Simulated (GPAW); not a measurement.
**EuGa4: parallel, opposed and spinless runs**

Aim: find out whether EuGa4 carries moments, and which collinear order costs least.

Calculated with GPAW 26.7.0; PBE with U = 6 eV on Eu f; plane waves with GPAW's PAW setups, scalar-relativistic.

**Measured values to reproduce.**

“Magnetic structure of divalent europium compound EuGa4 studied by single crystal time-of-flight neutron diffraction” (2016, arxiv:1607.02239) reports for EuGa4, BaAl4-type tetragonal, by single-crystal TOF neutron diffraction refinement (Ga self-flux grown single crystal, 4.5 K): moment (ordered moment per Eu, within the basal plane) 6.4 ± 0.2 μB [measured at 4.5 K, not extrapolated to zero; Eu2+ form factor assumed, two-domain model …].

This is a report of a sequence of runs, with most program output left out.

The database entry behind the starting cell differs from later determinations by our own check (about 0.5 % long), so it need not match the best structure at ambient conditions.

### 1. Set-up

Symmetry: I4/mmm, No. 139, tetragonal system. Conventional cell: a = 4.420 Å, b = 4.420 Å, c = 10.720 Å, α = 90.00°, β = 90.00°, γ = 90.00°. Nearest to Eu lie 16 Ga at 3.38 to 3.47 Å. Nearest to Ga lie 8 Ga at 2.61 to 3.13 Å and 4 Eu at 3.47 Å. Nearest to Ga lie 5 Ga at 2.57 to 2.61 Å and 4 Eu at 3.38 Å. Farther neighbours are not listed.

### 2. Run 1 (ferro +)

Parallel moments need no larger cell; this start tests for a ferromagnetic state only. A Hubbard term is added for the open shell, at a value in common use.

order1.py reads:

```python
import json
import numpy as np
from ase import Atoms
from ase.parallel import paropen, parprint
from gpaw import GPAW

atoms = Atoms(['Eu', 'Ga', 'Ga', 'Ga', 'Ga'],
    cell=[[-2.21, 2.21, 5.36],
         [2.21, -2.21, 5.36],
         [2.21, 2.21, -5.36]],
    scaled_positions=[[0.0, 0.0, 0.0],
         [0.75, 0.25, 0.5],
         [0.25, 0.75, 0.5],
         [0.38, 0.38, 0.0],
         [0.62, 0.62, 0.0]],
    pbc=True,
    magmoms=[7.0, 0.0, 0.0, 0.0, 0.0])
atoms.calc = GPAW(mode={'name': 'pw', 'ecut': 700},
    xc='PBE',
    kpts={'size': (10, 10, 10), 'gamma': True},
    occupations={'name': 'fermi-dirac', 'width': 0.05},
    convergence={'density': 1e-05, 'energy': 1e-05},
    maxiter=200,
    setups={'Eu': ':f,6.0'},
    symmetry={'tolerance': 1e-4},
    txt='order1.txt')
e = atoms.get_potential_energy(force_consistent=True)
res = {'free_energy': e, 'energy_sigma0': atoms.get_potential_energy(), 'fermi_energy': atoms.calc.get_fermi_level()}
res['moments'] = atoms.get_magnetic_moments().tolist()
res['total'] = atoms.get_magnetic_moment()
parprint('site moments (muB):', np.round(res['moments'], 3))
parprint(f"total moment: {res['total']:.3f} muB")
parprint(f'free energy: {e:.6f} eV')
atoms.calc.write('order1.gpw')
with paropen('results.json', 'w') as f:
    json.dump(res, f)
```

Run with:

```console
OMP_NUM_THREADS=1 mpirun -n 4 gpaw python order1.py > order1.log
```

Run time: 3.2 min. Hardware: 4 MPI ranks of Arm Neoverse V1, shared host; peak memory 1.8 GiB.

Spin moment in the augmentation sphere by atom:

```
atom  spin moment in the augmentation sphere (μB)
 Eu1                                         6.79
 Ga2                                        -0.01
 Ga3                                        -0.01
 Ga4                                        -0.01
 Ga5                                        -0.01
```

Read from the output:

```
magnetization : 7.022 μB
final state   : ferromagnetic
```

After 12 cycles the largest moment stands at 6.79 μB.

### 3. Start 2: antiferro q=(0,1/2,0) +-

Another pattern of signs weighs the neighbour shells otherwise.

This order needs a doubled cell of 10 atoms. Its mesh is chosen so that both cells sample the same points.

order2.py reads:

```python
import json
import numpy as np
from ase import Atoms
from ase.parallel import paropen, parprint
from gpaw import GPAW

atoms = Atoms(['Eu', 'Eu', 'Ga', 'Ga', 'Ga', 'Ga', 'Ga', 'Ga', 'Ga', 'Ga'],
    cell=[[-2.21, 2.21, 5.36],
         [4.42, -4.42, 10.72],
         [2.21, 2.21, -5.36]],
    scaled_positions=[[0.0, 0.0, 0.0],
         [0.0, 0.5, 0.0],
         [0.75, 0.125, 0.5],
         [0.75, 0.625, 0.5],
         [0.25, 0.375, 0.5],
         [0.25, 0.875, 0.5],
         [0.38, 0.19, 0.0],
         [0.38, 0.69, 0.0],
         [0.62, 0.31, 0.0],
         [0.62, 0.81, 0.0]],
    pbc=True,
    magmoms=[7.0, -7.0, 0.0, 0.0, 0.0, 0.0, 0.0, 0.0, 0.0, 0.0])
atoms.calc = GPAW(mode={'name': 'pw', 'ecut': 700},
    xc='PBE',
    kpts={'size': (10, 5, 10), 'gamma': True},
    occupations={'name': 'fermi-dirac', 'width': 0.05},
    convergence={'density': 1e-05, 'energy': 1e-05},
    maxiter=200,
    setups={'Eu': ':f,6.0'},
    symmetry={'tolerance': 1e-4},
    txt='order2.txt')
e = atoms.get_potential_energy(force_consistent=True)
res = {'free_energy': e, 'energy_sigma0': atoms.get_potential_energy(), 'fermi_energy': atoms.calc.get_fermi_level()}
res['moments'] = atoms.get_magnetic_moments().tolist()
res['total'] = atoms.get_magnetic_moment()
parprint('site moments (muB):', np.round(res['moments'], 3))
parprint(f"total moment: {res['total']:.3f} muB")
parprint(f'free energy: {e:.6f} eV')
atoms.calc.write('order2.gpw')
with paropen('results.json', 'w') as f:
    json.dump(res, f)
```

Run with:

```console
OMP_NUM_THREADS=1 mpirun -n 4 gpaw python order2.py > order2.log
```

Elapsed: 28 min, on 4 MPI ranks; peak memory 5.6 GiB; 1.9 h of CPU time.

Spin moment in the augmentation sphere by atom:

```
atom  spin moment in the augmentation sphere (μB)
 Eu1                                         6.79
 Eu2                                        -6.79
 Ga3                                         0.00
 Ga4                                         0.00
 Ga5                                         0.00
 Ga6                                         0.00
 Ga7                                         0.00
 Ga8                                         0.00
 Ga9                                         0.00
Ga10                                         0.00
```

Read from the output:

```yaml
magnetization: 0 μB
final_state: antiferromagnetic
```

It lies 0.499 meV a seeded atom under the first start, and its largest moment is 6.79 μB against 6.79 μB.

### 4. Start 3: antiferro q=(1/2,1/2,1/2) +-

Reversing part of the moments tests the sign of the couplings between them.

This order needs a doubled cell of 10 atoms. Its mesh is chosen so that both cells sample the same points.

order3.py reads:

```python
import json
import numpy as np
from ase import Atoms
from ase.parallel import paropen, parprint
from gpaw import GPAW

atoms = Atoms(['Eu', 'Eu', 'Ga', 'Ga', 'Ga', 'Ga', 'Ga', 'Ga', 'Ga', 'Ga'],
    cell=[[-4.42, 4.42, 10.72],
         [0.0, 0.0, 10.72],
         [0.0, 4.42, 0.0]],
    scaled_positions=[[0.0, 0.0, 0.0],
         [0.5, 0.0, 0.0],
         [0.0, 0.25, 0.5],
         [0.5, 0.25, 0.5],
         [0.5, 0.75, 0.5],
         [0.0, 0.75, 0.5],
         [0.0, 0.38, 0.0],
         [0.5, 0.38, 0.0],
         [0.0, 0.62, 0.0],
         [0.5, 0.62, 0.0]],
    pbc=True,
    magmoms=[7.0, -7.0, 0.0, 0.0, 0.0, 0.0, 0.0, 0.0, 0.0, 0.0])
atoms.calc = GPAW(mode={'name': 'pw', 'ecut': 700},
    xc='PBE',
    kpts={'size': (5, 10, 10), 'gamma': True},
    occupations={'name': 'fermi-dirac', 'width': 0.05},
    convergence={'density': 1e-05, 'energy': 1e-05},
    maxiter=200,
    setups={'Eu': ':f,6.0'},
    symmetry={'tolerance': 1e-4},
    txt='order3.txt')
e = atoms.get_potential_energy(force_consistent=True)
res = {'free_energy': e, 'energy_sigma0': atoms.get_potential_energy(), 'fermi_energy': atoms.calc.get_fermi_level()}
res['moments'] = atoms.get_magnetic_moments().tolist()
res['total'] = atoms.get_magnetic_moment()
parprint('site moments (muB):', np.round(res['moments'], 3))
parprint(f"total moment: {res['total']:.3f} muB")
parprint(f'free energy: {e:.6f} eV')
atoms.calc.write('order3.gpw')
with paropen('results.json', 'w') as f:
    json.dump(res, f)
```

Run with:

```console
OMP_NUM_THREADS=1 mpirun -n 4 gpaw python order3.py > order3.log
```

The job ended after 52 min (4 MPI ranks; peak memory 8.1 GiB).

The program warns that the cell vectors are strongly skewed. A reduced cell would be the safer input.

The run was cut off at its time limit.

The skewed cell forces a large grid; a reduced cell would run far faster.

### 5. Start 4: no spin polarisation

This run holds no moments, which gives a state to set the others against.

nospin.py reads:

```python
import json
import numpy as np
from ase import Atoms
from ase.parallel import paropen, parprint
from gpaw import GPAW

atoms = Atoms(['Eu', 'Ga', 'Ga', 'Ga', 'Ga'],
    cell=[[-2.21, 2.21, 5.36],
         [2.21, -2.21, 5.36],
         [2.21, 2.21, -5.36]],
    scaled_positions=[[0.0, 0.0, 0.0],
         [0.75, 0.25, 0.5],
         [0.25, 0.75, 0.5],
         [0.38, 0.38, 0.0],
         [0.62, 0.62, 0.0]],
    pbc=True)
atoms.calc = GPAW(mode={'name': 'pw', 'ecut': 700},
    xc='PBE',
    kpts={'size': (10, 10, 10), 'gamma': True},
    occupations={'name': 'fermi-dirac', 'width': 0.05},
    convergence={'density': 1e-05, 'energy': 1e-05},
    maxiter=200,
    setups={'Eu': ':f,6.0'},
    symmetry={'tolerance': 1e-4},
    txt='nospin.txt')
e = atoms.get_potential_energy(force_consistent=True)
res = {'free_energy': e, 'energy_sigma0': atoms.get_potential_energy(), 'fermi_energy': atoms.calc.get_fermi_level()}
parprint(f'free energy: {e:.6f} eV')
atoms.calc.write('nospin.gpw')
with paropen('results.json', 'w') as f:
    json.dump(res, f)
```

Run with:

```console
OMP_NUM_THREADS=1 mpirun -n 4 gpaw python nospin.py > nospin.log
```

It took 7 min on 4 MPI ranks; peak memory 1.3 GiB; 28 min of CPU time.

Read from the output:

| Property | Result |
| --- | --- |
| final state | non-magnetic (no spin polarisation) |

It lies 12400 meV a seeded atom over the first start.

### 6. Ranking

These are free energies at a smearing of 0.05 eV, so its entropy term is in the differences. They are divided by the number of seeded atoms, so that cells of unlike size compare. Wavevectors q in the names are fractions of the reciprocal vectors of the first run's cell.

Orders:

```
                   start        final state  typed order kept  energy over the lowest (meV a seeded atom)  largest site moment (μB)  net moment (μB a primitive cell)  mesh matched  CPU time (s)
                 ferro +      ferromagnetic               yes                                      0.4992                     6.791                             7.022           yes         778.1
antiferro q=(0,1/2,0) +-  antiferromagnetic               yes                                           0                     6.794                                 0           yes          6704
    no spin polarisation       non-magnetic                 -                                       12401                         0                                 0           yes          1684
```

### 7. Summary of results

| Quantity | Value |
| --- | --- |
| lowest state found | antiferromagnetic (typed antiferro q=(0,1/2,0) +-) |
| largest site moment | 6.79 μB |
| next state | ferromagnetic, 0.499 meV a seeded atom higher |
| run without spin seeds, over the lowest | 12401 meV a seeded atom |

**Reading.** The lowest state found is antiferromagnetic, reached from the start antiferro q=(0,1/2,0) +-, with moments up to 6.79 μB. The two lowest states lie so close that the mesh, the functional or spin–orbit coupling could swap them. 1 start gave no converged result and is missing from the ranking; where cut off, the energy had nearly settled, -2.2 meV a seeded atom from the lowest, so the ranking at the top is open. Under a U a spinless open shell is left with part-filled orbitals, which the U penalises, so its energy is no clean measure of what the moments gain. Only 4 starts are shown; other collinear patterns, canted and longer-period orders are not. Computed site moments are spin alone, inside the augmentation sphere; measured ones also hold the orbital part and what lies outside the sphere, and fluctuations can lower them. The f shell is half filled, so the spin-only picture is fair.

Comparison with the measured values:

```
        quantity  measured  PBE with U = 6 eV on Eu f
moment (Eu) (μB)       6.4              6.79 (+6.2 %)
```

Measured values from arxiv:1607.02239 (2016).

**Verdict.** The moment is off by +6.2 %. No cell relaxation is part of this session.

[Logs and program files are shortened in this print: banners, set-up blocks, solver, clock and traceback lines can be left out without a mark of their own.]

[Logs are printed without paths, hosts, clocks, repeated set-up lines and the standing remarks that a program may print on its own settings, such as how far it seeks lower states.]

[Hosts, paths, dates, database ids (printed as entryN), source tags and the programs' standing remarks are cut or masked in the printed files.]

[Where a cell is said to come from a database of computed structures, the database is the Materials Project.]
